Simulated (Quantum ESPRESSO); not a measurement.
# Bilayer T-MoS2: surface electronic structure, part 4 of 7

Aim: the bands that angle-resolved photoemission would see on bilayer T-MoS2, and the vacuum level.

Quantum ESPRESSO 7.5; DFT, PBE, plane waves, ultrasoft GBRV pseudopotentials, scalar-relativistic.

So far, work function, upper face (eV): step 5 (planar potential and vacuum level) 5.13.

## (6) Projected DOS and spectra

projwfc.x splits the states by atom and shell, which the spectra need, since each shell has its own cross section.

projwfc.in reads:

```
&projwfc
  prefix = 'pes'
  outdir = './tmp'
  filpdos = 'pes'
  ngauss = 0
  degauss = 0.00882
  DeltaE = 0.05
  Emin = -26.62
  Emax = 15.38
/
```

Started as:

```console
$ OMP_NUM_THREADS=1 mpirun -n 4 projwfc.x -in projwfc.in > projwfc.out
```

The program printed:

```text
[banner, memory and clock lines left out]
Program PROJWFC v.7.5 starts

          URL

     ./tmp/pes.save/

     IMPORTANT: XC functional enforced from input :
     Exchange-correlation= PBE
                           (   1   4   3   4   0   0   0)
     Any further DFT definition will be discarded
     Please, verify this is what you really want

     negative rho (up, down):  2.839E-03 0.000E+00

     Gaussian broadening (read from input): ngauss,degauss=   0    0.008820

     Calling projwave ....
     one sub-group per band group will be used

     linear algebra parallelized on   4 procs

  Problem Sizes
  natomwfc =           42
  nx       =           21
  nbnd     =           34
  nkstot   =           19
  npwx     =         1508
  nkb      =          108

     Atomic states used for projection
     (read from pseudopotential files):

     state #   1: atom   1 (S  ), wfc  1 (l=0 m= 1)
     state #   2: atom   1 (S  ), wfc  2 (l=1 m= 1)
     state #   3: atom   1 (S  ), wfc  2 (l=1 m= 2)
     state #   4: atom   1 (S  ), wfc  2 (l=1 m= 3)
     state #   5: atom   2 (Mo ), wfc  1 (l=0 m= 1)
     state #   6: atom   2 (Mo ), wfc  2 (l=1 m= 1)
     state #   7: atom   2 (Mo ), wfc  2 (l=1 m= 2)
     state #   8: atom   2 (Mo ), wfc  2 (l=1 m= 3)
     state #   9: atom   2 (Mo ), wfc  3 (l=2 m= 1)
     state #  10: atom   2 (Mo ), wfc  3 (l=2 m= 2)
     state #  11: atom   2 (Mo ), wfc  3 (l=2 m= 3)
     state #  12: atom   2 (Mo ), wfc  3 (l=2 m= 4)
     state #  13: atom   2 (Mo ), wfc  3 (l=2 m= 5)
     state #  14: atom   2 (Mo ), wfc  4 (l=0 m= 1)
     state #  15: atom   2 (Mo ), wfc  5 (l=1 m= 1)
     state #  16: atom   2 (Mo ), wfc  5 (l=1 m= 2)
     state #  17: atom   2 (Mo ), wfc  5 (l=1 m= 3)
     state #  18: atom   3 (S  ), wfc  1 (l=0 m= 1)
     state #  19: atom   3 (S  ), wfc  2 (l=1 m= 1)
     state #  20: atom   3 (S  ), wfc  2 (l=1 m= 2)
     state #  21: atom   3 (S  ), wfc  2 (l=1 m= 3)
     state #  22: atom   4 (S  ), wfc  1 (l=0 m= 1)
     state #  23: atom   4 (S  ), wfc  2 (l=1 m= 1)
     state #  24: atom   4 (S  ), wfc  2 (l=1 m= 2)
     state #  25: atom   4 (S  ), wfc  2 (l=1 m= 3)
     state #  26: atom   5 (Mo ), wfc  1 (l=0 m= 1)
     state #  27: atom   5 (Mo ), wfc  2 (l=1 m= 1)
     state #  28: atom   5 (Mo ), wfc  2 (l=1 m= 2)
     state #  29: atom   5 (Mo ), wfc  2 (l=1 m= 3)
     state #  30: atom   5 (Mo ), wfc  3 (l=2 m= 1)
     state #  31: atom   5 (Mo ), wfc  3 (l=2 m= 2)
     state #  32: atom   5 (Mo ), wfc  3 (l=2 m= 3)
     state #  33: atom   5 (Mo ), wfc  3 (l=2 m= 4)
     state #  34: atom   5 (Mo ), wfc  3 (l=2 m= 5)
     state #  35: atom   5 (Mo ), wfc  4 (l=0 m= 1)
     state #  36: atom   5 (Mo ), wfc  5 (l=1 m= 1)
     state #  37: atom   5 (Mo ), wfc  5 (l=1 m= 2)
     state #  38: atom   5 (Mo ), wfc  5 (l=1 m= 3)
     state #  39: atom   6 (S  ), wfc  1 (l=0 m= 1)
     state #  40: atom   6 (S  ), wfc  2 (l=1 m= 1)
     state #  41: atom   6 (S  ), wfc  2 (l=1 m= 2)
     state #  42: atom   6 (S  ), wfc  2 (l=1 m= 3)

 k =   0.0000000000  0.0000000000  0.0000000000
==== e(   1) =   -58.35897 eV ====
     psi = 0.480*[#   5]+0.480*[#  26]+0.008*[#  14]+0.008*[#  35]+0.005*[#  19]
          +0.005*[#  23]+0.005*[#   2]+0.005*[#  40]
    |psi|^2 = 1.000
==== e(   2) =   -58.35897 eV ====
     psi = 0.481*[#   5]+0.481*[#  26]+0.008*[#  14]+0.008*[#  35]+0.005*[#   2]
          +0.005*[#  40]+0.004*[#  19]+0.004*[#  23]
    |psi|^2 = 1.000
==== e(   3) =   -32.44192 eV ====
     psi = 0.487*[#   6]+0.487*[#  27]+0.005*[#  15]+0.005*[#  36]+0.002*[#   2]
          +0.002*[#  19]+0.002*[#  23]+0.002*[#  40]+0.002*[#   1]+0.002*[#  39]
          +0.002*[#  18]+0.002*[#  22]
    |psi|^2 = 1.000
==== e(   4) =   -32.44184 eV ====
     psi = 0.486*[#   6]+0.486*[#  27]+0.005*[#  15]+0.005*[#  36]+0.002*[#   2]
          +0.002*[#  19]+0.002*[#  23]+0.002*[#  40]+0.002*[#   1]+0.002*[#  18]
          +0.002*[#  22]+0.002*[#  39]
    |psi|^2 = 1.000
==== e(   5) =   -32.28612 eV ====
     psi = 0.242*[#   7]+0.242*[#   8]+0.242*[#  28]+0.242*[#  29]+0.007*[#  16]
          +0.007*[#  17]+0.007*[#  37]+0.007*[#  38]
    |psi|^2 = 1.000
==== e(   6) =   -32.28612 eV ====
     psi = 0.242*[#   7]+0.242*[#   8]+0.242*[#  28]+0.242*[#  29]+0.007*[#  16]
          +0.007*[#  17]+0.007*[#  37]+0.007*[#  38]
    |psi|^2 = 1.000
==== e(   7) =   -32.28612 eV ====
     psi = 0.242*[#   7]+0.242*[#   8]+0.242*[#  28]+0.242*[#  29]+0.007*[#  16]
          +0.007*[#  17]+0.007*[#  37]+0.007*[#  38]
    |psi|^2 = 1.000
==== e(   8) =   -32.28612 eV ====
     psi = 0.242*[#   7]+0.242*[#   8]+0.242*[#  28]+0.242*[#  29]+0.007*[#  16]
          +0.007*[#  17]+0.007*[#  37]+0.007*[#  38]
    |psi|^2 = 1.000
==== e(   9) =   -11.69413 eV ====
     psi = 0.200*[#  14]+0.200*[#  35]+0.170*[#  18]+0.170*[#  22]+0.110*[#   1]
          +0.110*[#  39]+0.008*[#  15]+0.008*[#  36]+0.008*[#   5]+0.008*[#  26]
          +0.002*[#   9]+0.002*[#  30]+0.002*[#   2]+0.002*[#  40]
    |psi|^2 = 1.000
==== e(  10) =   -11.48982 eV ====
     psi = 0.195*[#  14]+0.195*[#  35]+0.161*[#   1]+0.161*[#  39]+0.121*[#  18]
          +0.121*[#  22]+0.009*[#   5]+0.009*[#  26]+0.006*[#  19]+0.006*[#  23]
          +0.005*[#  15]+0.005*[#  36]+0.003*[#   2]+0.003*[#  40]+0.001*[#   9]
          +0.001*[#  30]
    |psi|^2 = 1.000
==== e(  11) =   -10.60171 eV ====
     psi = 0.216*[#  15]+0.216*[#  36]+0.175*[#   1]+0.175*[#  39]+0.095*[#  18]
          +0.095*[#  22]+0.009*[#   6]+0.009*[#  27]+0.004*[#  14]+0.004*[#  35]

    |psi|^2 = 0.999
==== e(  12) =   -10.31926 eV ====
     psi = 0.194*[#  15]+0.194*[#  36]+0.174*[#  18]+0.174*[#  22]+0.118*[#   1]
          +0.118*[#  39]+0.010*[#   6]+0.010*[#  27]+0.002*[#  14]+0.002*[#  35]
          +0.001*[#  19]+0.001*[#  23]
    |psi|^2 = 0.999
==== e(  13) =    -3.44510 eV ====
     psi = 0.202*[#  19]+0.202*[#  23]+0.124*[#   9]+0.124*[#  30]+0.098*[#   2]
          +0.098*[#  40]+0.030*[#  14]+0.030*[#  35]+0.022*[#   1]+0.022*[#  39]
          +0.011*[#   5]+0.011*[#  26]+0.009*[#  18]+0.009*[#  22]
    |psi|^2 = 0.992
==== e(  14) =    -2.81761 eV ====
     psi = 0.169*[#   9]+0.169*[#  30]+0.160*[#   2]+0.160*[#  40]+0.076*[#  19]
          +0.076*[#  23]+0.031*[#  14]+0.031*[#  35]+0.029*[#  18]+0.029*[#  22]
          +0.017*[#   1]+0.017*[#  39]+0.010*[#   5]+0.010*[#  26]+0.001*[#  15]
          +0.001*[#  36]
    |psi|^2 = 0.988
==== e(  15) =    -0.28273 eV ====
     psi = 0.235*[#   2]+0.235*[#  40]+0.224*[#  19]+0.224*[#  23]+0.019*[#   9]
          +0.019*[#  30]+0.008*[#  15]+0.008*[#  36]+0.005*[#  18]+0.005*[#  22]
          +0.004*[#   6]+0.004*[#  27]
    |psi|^2 = 0.992
==== e(  16) =    -0.27131 eV ====
[...]
+0.034*[#  32]
[...]
+0.001*[#  14]+0.001*[#  18]+0.001*[#  22]+0.001*[#  35]
[...]
+0.003*[#  42]
[...]
+0.003*[#  42]
[...]
+0.003*[#  25]
[...]
+0.003*[#  25]
[...]
+0.002*[#  15]+0.002*[#  36]+0.001*[#   5]+0.001*[#  26]
[...]
+0.002*[#  37]+0.002*[#  38]
[...]
+0.002*[#  37]+0.002*[#  38]
[...]
+0.002*[#  37]+0.002*[#  38]
[...]
+0.002*[#  37]+0.002*[#  38]
[...]
+0.039*[#  34]
[...]
+0.039*[#  34]
[...]
+0.040*[#  34]
[...]
+0.040*[#  34]
[...]
k =   0.0000000000  0.0962250449  0.0000000000
[...]
+0.003*[#  14]+0.003*[#  35]
[...]
+0.003*[#  14]+0.003*[#  35]
[...]
+0.002*[#  22]+0.002*[#  39]
[...]
+0.002*[#  22]+0.002*[#  39]
[...]
+0.007*[#  17]+0.007*[#  37]+0.007*[#  38]
[...]
+0.007*[#  17]+0.007*[#  37]+0.007*[#  38]
[...]
+0.002*[#  30]+0.001*[#   2]+0.001*[#  40]
[...]
+0.002*[#  10]+0.002*[#  11]+0.002*[#  31]+0.002*[#  32]
[...]
+0.001*[#  23]
[...]
+0.010*[#   5]+0.010*[#  26]+0.008*[#  18]+0.008*[#  22]
[...]
+0.003*[#  22]
[...]
+0.006*[#  15]+0.006*[#  36]+0.004*[#   9]+0.004*[#  30]
[...]
+0.002*[#  10]+0.002*[#  11]+0.002*[#  31]+0.002*[#  32]
[...]
+0.002*[#  14]+0.002*[#  35]
[...]
+0.005*[#  35]+0.004*[#   1]+0.004*[#  39]
[...]
+0.010*[#  41]+0.010*[#  42]+0.001*[#  14]+0.001*[#  35]
[...]
+0.004*[#  39]+0.003*[#  19]+0.003*[#  23]
[...]
+0.002*[#  39]+0.001*[#  15]+0.001*[#  36]
[...]
k =   0.0000000000  0.1924500898  0.0000000000
[...]
+0.005*[#  35]+0.004*[#   6]+0.004*[#  27]
[...]
+0.005*[#  35]+0.004*[#   6]+0.004*[#  27]
[...]
+0.006*[#  17]+0.006*[#  37]+0.006*[#  38]
[...]
+0.006*[#  17]+0.006*[#  37]+0.006*[#  38]
[...]
+0.001*[#   3]+0.001*[#   4]+0.001*[#  41]+0.001*[#  42]
[...]
+0.002*[#  31]+0.002*[#  32]
[...]
+0.001*[#  14]+0.001*[#  35]
[...]
+0.002*[#   1]+0.002*[#  39]+0.001*[#  14]+0.001*[#  35]
[...]
+0.001*[#  37]+0.001*[#  38]+0.001*[#   6]+0.001*[#  27]
[...]
+0.001*[#  37]+0.001*[#  38]
[...]
+0.002*[#  37]+0.002*[#  38]+0.001*[#  15]+0.001*[#  36]
[...]
k =   0.0000000000  0.2886751347  0.0000000000
[...]
+0.005*[#  35]+0.005*[#  39]+0.003*[#  15]+0.003*[#  36]
[...]
k =   0.0000000000  0.3849001796  0.0000000000
[...]
+0.002*[#  16]+0.002*[#  17]+0.002*[#  37]+0.002*[#  38]
[...]
+0.002*[#  16]+0.002*[#  17]+0.002*[#  37]+0.002*[#  38]
[...]
k =   0.0000000000  0.4811252245  0.0000000000
[...]
k =   0.0000000000 -0.5773502694  0.0000000000
[...]
+0.001*[#   4]+0.001*[#  41]+0.001*[#  42]
[...]
+0.004*[#  42]+0.001*[#  14]+0.001*[#  35]
[...]
+0.018*[#  37]+0.018*[#  38]
[...]
+0.009*[#  11]+0.009*[#  31]+0.009*[#  32]
[...]
+0.010*[#  11]+0.010*[#  31]+0.010*[#  32]
[...]
+0.004*[#  34]
[...]
+0.005*[#  34]
[...]
+0.006*[#  20]+0.006*[
[... cut ...]
#  33]
[...]
+0.004*[#   1]+0.004*[#  39]
[...]
+0.001*[#  15]+0.001*[#  36]
[...]
+0.005*[#  36]
[...]
+0.004*[#  30]+0.001*[#  15]+0.001*[#  36]
[...]
k =   0.1666666667  0.3849001799  0.0000000000
[...]
+0.001*[#  41]+0.001*[#  42]
[...]
+0.002*[#  29]+0.001*[#  30]
[...]
+0.001*[#  30]
[...]
+0.001*[#  28]+0.001*[#  29]+0.001*[#   6]+0.001*[#  27]
[...]
+0.003*[#   1]+0.003*[#  39]+0.002*[#  18]+0.002*[#  22]
[...]
+0.002*[#  36]
[...]
+0.001*[#  26]
[...]
+0.002*[#  14]+0.002*[#  35]+0.001*[#  18]+0.001*[#  22]
[...]
+0.004*[#  15]+0.004*[#  36]+0.001*[#  18]+0.001*[#  22]
[...]
+0.002*[#  15]+0.002*[#  36]+0.001*[#   5]+0.001*[#  26]
[...]
+0.004*[#   1]+0.004*[#  39]
[...]
+0.006*[#  37]+0.006*[#  38]+0.001*[#  15]+0.001*[#  36]
[...]
+0.001*[#  38]
[...]
+0.010*[#  31]+0.010*[#  32]
[...]
psi = 0.086*[#   9]+0.086*[#  30]+0.076*[#  12]+0.076*[#  13]+0.076*[#  33]
[...]
+0.021*[#  41]+0.021*[#  42]+0.002*[#  18]+0.002*[#  22]
    |psi|^2 = 0.985
==== e(  27) =     3.43672 eV ====
     psi = 0.113*[#  12]+0.113*[#  13]+0.113*[#  33]+0.113*[#  34]+0.058*[#   9]
[...]
+0.001*[#  17]+0.001*[#  37]+0.001*[#  38]
    |psi|^2 = 0.981
==== e(  28) =     3.74038 eV ====
     psi = 0.103*[#  12]+0.103*[#  13]+0.103*[#  33]+0.103*[#  34]+0.047*[#   3]
[...]
+0.020*[#  31]+0.020*[#  32]+0.002*[#   1]+0.002*[#  39]
    |psi|^2 = 0.987
==== e(  29) =     5.10952 eV ====
     psi = 0.148*[#   9]+0.148*[#  30]+0.096*[#  12]+0.096*[#  13]+0.096*[#  33]
[...]
+0.002*[#  23]+0.002*[#  39]
    |psi|^2 = 0.994
==== e(  30) =     5.20218 eV ====
     psi = 0.178*[#   9]+0.178*[#  30]+0.099*[#  12]+0.099*[#  13]+0.099*[#  33]
[...]
|psi|^2 = 0.995
==== e(  31) =     5.46284 eV ====
     psi = 0.095*[#  10]+0.095*[#  11]+0.095*[#  31]+0.095*[#  32]+0.046*[#   3]
[...]
+0.005*[#  39]+0.003*[#  19]+0.003*[#  23]
    |psi|^2 = 0.922
==== e(  32) =     5.84480 eV ====
     psi = 0.112*[#  10]+0.112*[#  11]+0.112*[#  31]+0.112*[#  32]+0.051*[#  20]
          +0.051*[#  21]+0.051*[#  24]+0.051*[#  25]+0.032*[#   3]+0.032*[#   4]
          +0.032*[#  41]+0.032*[#  42]+0.017*[#  12]+0.017*[#  13]+0.017*[#  33]
          +0.017*[#  34]+0.011*[#  19]+0.011*[#  23]+0.009*[#   2]+0.009*[#  40]
          +0.008*[#  14]+0.008*[#  35]+0.008*[#   1]+0.008*[#  39]+0.003*[#  18]
          +0.003*[#  22]+0.002*[#  15]+0.002*[#  36]
    |psi|^2 = 0.935
==== e(  33) =     7.09901 eV ====
     psi = 0.107*[#  10]+0.107*[#  11]+0.107*[#  31]+0.107*[#  32]+0.054*[#   2]
          +0.054*[#  40]+0.043*[#  19]+0.043*[#  23]+0.026*[#  18]+0.026*[#  22]
          +0.023*[#   3]+0.023*[#   4]+0.023*[#  41]+0.023*[#  42]+0.017*[#   1]
          +0.017*[#  39]+0.017*[#  20]+0.017*[#  21]+0.017*[#  24]+0.017*[#  25]
          +0.016*[#  12]+0.016*[#  13]+0.016*[#  33]+0.016*[#  34]+0.001*[#  15]
          +0.001*[#  36]
    |psi|^2 = 0.936
==== e(  34) =     7.63081 eV ====
     psi = 0.095*[#  10]+0.095*[#  11]+0.095*[#  31]+0.095*[#  32]+0.
```

Elapsed: 2.4 s, on 4 MPI ranks of AMD EPYC 7R43, shared host.

Numbers from this step:

```
zero of energy                                 : Fermi level
share of occupied states in no projected shell : 0.0081 of the occupied states in the window
DOS at the Fermi level                         : 2.643 states/eV/cell
```

The DOS has structure finer than the step of the table below, so its rows give means over 1 eV, whole bins alone (the curve runs from -16.8 to 2.67 eV). Peaks (eV: height): total -13.2: 6.88, -5.5: 7.89, -3.6: 7.08, -2.7: 7.22; S 3p -5.5: 4.93, -4.7: 3.39, -4.2: 3.94, -2.8: 5.17; Mo 4d -1.1: 2.98, 0.7: 3.26, 1.2: 3.54, 1.9: 4; S 3s -13.2: 4.93, -12.6: 3.80; Mo 5p -13.6: 1.09, -12.6: 0.796, -5.4: 0.598, -4.2: 0.291.

The DOS by E, zero at the Fermi level; means over each step; values in states/eV/cell:

| E (eV) | total | S 3p | Mo 4d | S 3s | Mo 5p | Mo 5s |
| --- | --- | --- | --- | --- | --- | --- |
| -16 | 0 | 0 | 0 | 0 | 0 | 0 |
| -15 | 0.439 | 0.00688 | 0.00232 | 0.238 | 0.0600 | 0.132 |
| -14 | 2.18 | 0.0373 | 0.0880 | 1.30 | 0.570 | 0.184 |
| -13 | 5.15 | 0.0747 | 0.526 | 3.75 | 0.696 | 0.0966 |
| -12 | 0.230 | 0.00166 | 0.00724 | 0.179 | 0.0410 | 6.6e-4 |
| -11 | 0 | 0 | 0 | 0 | 0 | 0 |
| -10 | 0 | 0 | 0 | 0 | 0 | 0 |
| -9 | 0 | 0 | 0 | 0 | 0 | 0 |
| -8 | 0 | 0 | 0 | 0 | 0 | 5.4e-7 |
| -7 | 0.890 | 0.549 | 0.232 | 0.0155 | 0.00783 | 0.0787 |
| -6 | 4.31 | 2.63 | 1.17 | 0.102 | 0.219 | 0.155 |
| -5 | 4.66 | 2.71 | 1.39 | 0.177 | 0.246 | 0.0853 |
| -4 | 6.09 | 3.37 | 2.16 | 0.256 | 0.189 | 0.0662 |
| -3 | 4.98 | 3.27 | 1.26 | 0.176 | 0.175 | 0.0431 |
| -2 | 3.07 | 1.90 | 0.985 | 0.0657 | 0.0687 | 0.0156 |
| -1 | 3.24 | 1.38 | 1.73 | 0.0262 | 0.0440 | 0.0116 |
| 0 | 2.69 | 1.26 | 1.32 | 0.0271 | 0.0202 | 0.0119 |
| 1 | 3.97 | 1.10 | 2.74 | 0.0288 | 0.0397 | 0.0184 |
| 2 | 3.16 | 0.713 | 2.23 | 0.0461 | 0.0293 | 0.0374 |

This run's widths, added to any smearing of the DOS itself: Gaussian 0.6 eV, Lorentzian 0.05 eV plus 0.08 an eV of depth. The intensity by binding energy, zero at the Fermi level; values in % of the maximum within 13 eV:

| binding energy (eV) | 21.2 eV | 60 eV | 1486.7 eV | 5414.7 eV |
| --- | --- | --- | --- | --- |
| -1 | 1.55 | 1.61 | 1.72 | 0.817 |
| 0 | 23.1 | 19.1 | 21.4 | 7.48 |
| 1 | 74.4 | 61.3 | 68.7 | 23.7 |
| 2 | 55.2 | 57.2 | 53.3 | 20.4 |
| 3 | 76.4 | 85.6 | 77.0 | 32.1 |
| 4 | 97.4 | 99.4 | 98.3 | 41.2 |
| 5 | 71.3 | 75.8 | 72.5 | 31.2 |
| 6 | 55.8 | 58.8 | 56.3 | 24.2 |
| 7 | 17.5 | 18.9 | 18.7 | 9.02 |
| 8 | 3.65 | 4.72 | 5.30 | 3.37 |
| 9 | 1.64 | 3.10 | 4.19 | 3.47 |
| 10 | 0.985 | 3.44 | 5.42 | 5.23 |
| 11 | 0.668 | 5.97 | 10.4 | 10.8 |
| 12 | - | 19.1 | 34.6 | 37.3 |
| 13 | - | 51.5 | 94.3 | 101 |
| 14 | - | 32.1 | 59.7 | 65.4 |
| 15 | - | 11.2 | 21.2 | 23.9 |
| 16 | - | 4.10 | 7.60 | 8.38 |

Maxima picked by a test of local sharpness, so broad peaks and shoulders can be missing; peaks within 0.45 eV of a curve's cut are left out. Valence peaks, by row:

| photon energy (eV) | binding energy (eV) | height (% of the maximum within 13 eV) | main shell | its share (%) |
| --- | --- | --- | --- | --- |
| 21.2 | 5.453 | 70.81 | Mo 4d | 60.04 |
| 21.2 | 3.803 | 100 | Mo 4d | 67.48 |
| 21.2 | 1.053 | 75.06 | Mo 4d | 79.06 |
| 60 | 13.15 | 52.71 | S 3s | 86.96 |
| 60 | 5.453 | 76.36 | S 3p | 62.9 |
| 60 | 3.903 | 100 | S 3p | 55.24 |
| 60 | 2.903 | 85.91 | S 3p | 66.35 |
| 60 | 1.153 | 62.94 | Mo 4d | 54.3 |
| 1487 | 13.15 | 96.61 | S 3s | 88.41 |
| 1487 | 3.853 | 100 | Mo 4d | 60.61 |
| 1487 | 1.053 | 69.31 | Mo 4d | 77.22 |
| 5415 | 13.15 | 103.6 | S 3s | 93.92 |
| 5415 | 3.903 | 41.39 | Mo 4d | 46.76 |
| 5415 | 1.053 | 23.93 | Mo 4d | 72.04 |

Shapes are the site's partial DOS without matrix elements, which overweights lines from ligand s bands. Intensity against emission energy less the core level's binding energy, zero at the Fermi level; read off at these points; values in % of the unpolarised maximum:

| emission energy less the core level's binding energy (eV) | S K-beta | S K-beta, E along x | S K-beta, E along y | S K-beta, E along z | S L2,3 | Mo L-beta2 |
| --- | --- | --- | --- | --- | --- | --- |
| -16.0 | 0.796 | 0.776 | 0.776 | 0.836 | 8.28 | 3.99 |
| -15.0 | 1.19 | 1.17 | 1.17 | 1.24 | 23.3 | 6.39 |
| -14.0 | 1.88 | 1.83 | 1.83 | 1.98 | 64.7 | 10.5 |
| -13.0 | 2.29 | 2.14 | 2.14 | 2.58 | 98.0 | 12.9 |
| -12.0 | 2.02 | 1.92 | 1.92 | 2.21 | 39.5 | 10.4 |
| -11.0 | 2.21 | 2.19 | 2.19 | 2.26 | 11.1 | 8.46 |
| -10.0 | 3.04 | 3.07 | 3.07 | 2.98 | 5.03 | 8.97 |
| -9.0 | 4.88 | 5.03 | 5.03 | 4.56 | 2.96 | 12.0 |
| -8.0 | 10.1 | 10.9 | 10.9 | 8.61 | 2.14 | 19.6 |
| -7.0 | 29.6 | 32.6 | 32.6 | 23.7 | 2.66 | 36.6 |
| -6.0 | 68.4 | 71.3 | 71.3 | 62.5 | 5.41 | 63.0 |
| -5.0 | 87.6 | 82.0 | 82.0 | 98.8 | 9.04 | 86.1 |
| -4.0 | 99.2 | 92.7 | 92.7 | 112 | 11.9 | 99.7 |
| -3.7 | 100.0 | 94.8 | 94.8 | 110 | 10.8 | 99.7 |
| -3.0 | 98.7 | 86.3 | 86.3 | 123 | 9.31 | 92.3 |
| -2.8 | 96.3 | 82.4 | 82.4 | 124 | 9.07 | 89.6 |
| -2.0 | 71.4 | 64.7 | 64.7 | 84.9 | 4.46 | 83.0 |
| -1.0 | 47.8 | 46.8 | 46.8 | 49.6 | 1.91 | 77.3 |
| 0.0 | 20.4 | 19.7 | 19.7 | 20.8 | 0.744 | 48.5 |
| 1.0 | 5.93 | 5.66 | 5.66 | 6.29 | 0.355 | 22.4 |

Sums over each group's atoms; left-over states aren't shared out by site. Site centres, by row:

| group | element | shell | occupied states | centre of occupied part (eV) | centre up to the window's top (eV) |
| --- | --- | --- | --- | --- | --- |
| layer 1 | S | 3s | 1.57 | -12.09 | -11.75 |
| layer 1 | S | 3p | 4.07 | -3.834 | -2.979 |
| layer 2 | Mo | 5s | 0.4364 | -9.337 | -8.482 |
| layer 2 | Mo | 5p | 1.16 | -9.653 | -9.188 |
| layer 2 | Mo | 4d | 4.984 | -3.982 | -1.862 |
| layer 3 | S | 3s | 1.576 | -12.04 | -11.72 |
| layer 3 | S | 3p | 4.056 | -3.898 | -3.05 |
| other layers | S | 3s | 3.146 | -12.07 | -11.73 |
| other layers | S | 3p | 8.126 | -3.866 | -3.014 |
| other layers | Mo | 5s | 0.4364 | -9.337 | -8.482 |
| other layers | Mo | 5p | 1.16 | -9.653 | -9.188 |
| other layers | Mo | 4d | 4.984 | -3.982 | -1.862 |

(Continued in part 5 of 7.)

[Logs are printed without paths, hosts, clocks, repeated set-up lines and the standing remarks that a program may print on its own settings, such as how far it seeks lower states.]

[Hosts, paths, dates, database ids (printed as entryN), source tags and the programs' standing remarks are cut or masked in the printed files.]

[Maps of the electrostatic potential energy from the unnamed code leave out the sawtooth potential of an applied field or a dipole correction, so their vacuum need not be flat; work functions include it.]
